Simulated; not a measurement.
# Ge3N4 (P6_3/m): a many-body input that goes wrong, and its mend

A first try at the G0W0 gap of Ge3N4 (P6_3/m), what the program said, and an input that works.

Calculated with an electronic-structure code; G0W0 on PBE, plane waves, PAW.

## 1. The structure

The structure is hexagonal, space group P6_3/m (No. 176). The conventional cell has a = 8.051 Å, b = 8.051 Å, c = 3.084 Å, α = 90.00°, β = 90.00°, γ = 120.00°. Ge has 4 N at 1.83 to 1.85 Å nearest. Nearest to N lie 3 Ge at 1.83 Å. Nearest to N lie 3 Ge at 1.84 to 1.85 Å. Farther neighbours and most contacts between anions are not listed.

Coordinates:

```xyz
14
Lattice="8.0509 0.0000 0.0000 -4.0255 6.9723 0.0000 0.0000 0.0000 3.0835" Properties=species:S:1:pos:R:3 pbc="T T T"
Ge    5.7275    1.6419    2.3126
Ge    1.4418    5.7811    0.7709
Ge    0.2602    2.8331    0.7709
Ge    3.7653    4.1392    2.3126
Ge    2.5836    1.1912    2.3126
Ge   -1.7020    5.3304    0.7709
N     4.0255    2.3241    2.3126
N     0.0000    4.6482    0.7709
N     1.4755    6.7821    2.3126
N     2.9152    4.6689    0.7709
N     6.6112    2.1132    0.7709
N    -2.5858    4.8591    2.3126
N     2.5499    0.1902    0.7709
N     1.1102    2.3034    2.3126
```

The cell and positions are those that the Materials Project relaxed with its own functionals (PBE, PBE+U or r2SCAN), kept fixed. The default PAW set here is soft_2. Its files were made with PBE.

## 2. First try

File input.yaml:

```yaml
crystal:
  lattice:
    - [8.0509314886, 0.0, 0.0]
    - [-4.0254657443, 6.9723111933, 0.0]
    - [0.0, 0.0, 3.08352139]
  atoms:
    - { symbol: Ge, position: [0.8291483, 0.2354845, 0.75] }
    - { symbol: Ge, position: [0.5936638, 0.8291483, 0.25] }
    - { symbol: Ge, position: [0.2354845, 0.4063362, 0.25] }
    - { symbol: Ge, position: [0.7645155, 0.5936638, 0.75] }
    - { symbol: Ge, position: [0.4063362, 0.1708517, 0.75] }
    - { symbol: Ge, position: [0.1708517, 0.7645155, 0.25] }
    - { symbol: "N", position: [0.66666667, 0.33333333, 0.75] }
    - { symbol: "N", position: [0.33333333, 0.66666667, 0.25] }
    - { symbol: "N", position: [0.6696316, 0.97271698, 0.75] }
    - { symbol: "N", position: [0.69691462, 0.6696316, 0.25] }
    - { symbol: "N", position: [0.97271698, 0.30308538, 0.25] }
    - { symbol: "N", position: [0.02728302, 0.69691462, 0.75] }
    - { symbol: "N", position: [0.3303684, 0.02728302, 0.25] }
    - { symbol: "N", position: [0.30308538, 0.3303684, 0.75] }
kpoints:
  mp_grid: { grid: [3, 3, 4] }
hamiltonian:
  xc: pbe
scf:
  occupations: { method: fixed }
gw:
  n_empty_bands: 182
  ecut_chi: 60
  qp_bands: [v4, c4]
  qp_kpoints: [[0.137, 0.291, 0]]
  screening: { model: contour_deformation }
```

Run with:

```sh
> dft run input.yaml --threads 2 --pin off --max-ram 92160MiB --backend cuda --events-out ev --progress --plain --runs-dir out --devices 1 --max-vram 13GiB  # rebuilt from the run's record
```

Numbers of over 12 decimals in the logs are rounded to 6 here.

Log:

```text
Error: invalid value for `gw.qp_kpoints`: the listed point [0.137, 0.291, 0.0] is no point of the k-mesh [3, 3, 4] (kpoints.mp_grid); the nearest is [0.0, 0.333333, 0.0]
```

Elapsed: 0.08 s, on 2 threads of AMD EPYC 7R13 (Zen 3), shared host; peak memory 0.11 GiB.

**Diagnosis.**

The program refused the input before any cycle.

The fault: point off the mesh. Quasiparticle levels are computed on points of the mesh alone.

## 3. A better input

G0W0 replaces the xc potential by the self-energy, built once from these orbitals. Only a window of levels is corrected, while the sums run over the empty bands that the input names.

Edit input.yaml of step 2 so:

```diff
@@ -27,6 +27,6 @@
 gw:
-  n_empty_bands: 182
-  ecut_chi: 60
+  n_empty_bands: 130
+  ecut_chi: 48
   qp_bands: [v4, c4]
-  qp_kpoints: [[0.137, 0.291, 0]]
+  qp_kpoints: band_edges
   screening: { model: contour_deformation }
```

Log:

```text
GPUs: using 1 of 1 available (devices: 1).
[...]
device memory: the entry about to start is reckoned to put 2.8 GiB on a device that reports 72.5 GiB free (of which the cap on the GPU budget leaves the run 13.0 GiB)
GPU FFT provider: cuFFT
GPU libraries: cuBLAS 13.8.2, cuFFT 12.4.0, cuSOLVER 12.3.4
Crystal: 14 atoms, lattice volume = 173.089 Å³
Basis set: ecut = 420 eV, 3377 PW (Γ)
Bands: 76, of which v1, the nominal top of the filled ones, is band 62 counted from 1 (61 counted from 0)
Symmetry: 12 space group operations
[...]
k-points: 9 of 36
[...]
GPU buffer pool allocated for 69984 grid points (all kernels)
GPU transforms: local potential and band sums: pruned to the plane-wave sphere, on 54×54×24
[...]
SCF iter   1: F=—  HF=-28841.838718 eV  |F-HF|=—  |Δ(HF+E_count)|=         —  Δρ=2.52e-3  dr2=1.18e-2  ethr=1.77e-3  ⟨swp⟩=5.0  Hψ=2261  notcnv=0  defer=99
[...]
0    59      8.0253   -22.3769     3.7335   -18.5388  0.7823     7.9205     7.9207  root
     0    60      8.4371   -21.9492     4.1143   -17.7010  0.7745     8.3030     8.3033  root
     0    61      8.6549   -22.3035     4.0832   -18.1167  0.7745     8.5510     8.5512  root
     0    62      8.8814   -22.5094     4.1824   -18.2448  0.7740     8.7991     8.7992  root
     0    63     11.0421   -12.8493    -3.5683   -17.6456  0.8169    12.2838    12.2702  root
     0    64     12.3862   -11.1136    -3.9110   -16.3547  0.8153    13.7354    13.7162  root
     0    65     12.3862   -11.1136    -3.9110   -16.3547  0.8153    13.7354    13.7162  root
     0    66     12.5878    -9.5351    -3.9646   -14.6742  0.8210    13.7772    13.7622  root
[...]
8    63     12.9077   -10.9436    -3.9055   -16.1671  0.8181    14.2444    14.2257  root
     8    64     12.9077   -10.9436    -3.9055   -16.1671  0.8181    14.2444    14.2257  root
     8    65     13.9287   -10.8353    -3.9274   -16.2002  0.8117    15.3915    15.3663  root
     8    66     13.9287   -10.8353    -3.9274   -16.2002  0.8117    15.3915    15.3663  root
[key lines of the parts left out:]
SCF converged after 8 iterations
Free energy (F): -28841.831923 eV
Fermi energy:    8.881377 eV
```

The job ended after 8.4 s (1 × NVIDIA H100 80GB HBM3 (shared by 6 runs) with 2 threads; peak memory 1.2 GiB; 11 s of CPU time).

Numbers from this step:

```yaml
bands_summed: 192
rpa_eps_infinity_on_this_mesh_eigenvalues: 4.985, 4.985, 5.649
plane_waves_in_the_screening_matrix: 129
q_points_in_the_mesh: 36
g0w0_gap_on_the_mesh: 3.471 eV
k_of_the_valence_top: 0, 0, 0
k_of_the_conduction_bottom: 0, 0, 0
starting_gap_on_the_mesh: 2.161 eV
z_at_the_valence_top: 0.7740
z_at_the_conduction_bottom: 0.8169
least_direct_g0w0_gap_on_the_computed_points: 3.471 eV
```

The gap on the mesh goes from 2.16 eV to 3.47 eV, a correction of +1.31 eV. Between the two edge states, bare exchange in place of the xc potential would open the gap by 9.06 eV, and correlation takes back 7.75 eV.

## 4. Results

```json
{
 "first try": "refused after 0.08 s",
 "better run": "G0W0 gap on the mesh 3.47 eV (3×3×4 mesh, 130 empty bands, screening to 48 eV)"
}
```

The second run differs in: empty bands, screening cutoff (eV) and points asked. Bands and cutoff are finite, so the gap is not at the basis limit. The miss can reach some tenths of an eV and take either sign; the mesh is an error of its own. The 3×3×4 mesh is coarse for this cell (its supercell is 12 Å along the shortest edge). The RPA ε∞ on it, from the PBE start, is 4.99 and 5.65; such meshes misread the long-range screening, most where the gap is narrow. The many-body steps are scalar-relativistic: spin-orbit coupling is not in them.

[Paths, hosts, dates, memory and timing lines, banners, echoed tables and standing remarks are left out of the program output.]

[Logs are printed without paths, hosts, clocks, repeated set-up lines and the standing remarks that a program may print on its own settings, such as how far it seeks lower states.]

[Runs of the session that timed out or met a known fault of the program may be left out.]

[Cells called generated may have been cut or substituted from an entry of the Crystallography Open Database or the Materials Project.]

[Hosts, paths, dates, database ids (printed as entryN), source tags and the programs' standing remarks are cut or masked in the printed files.]
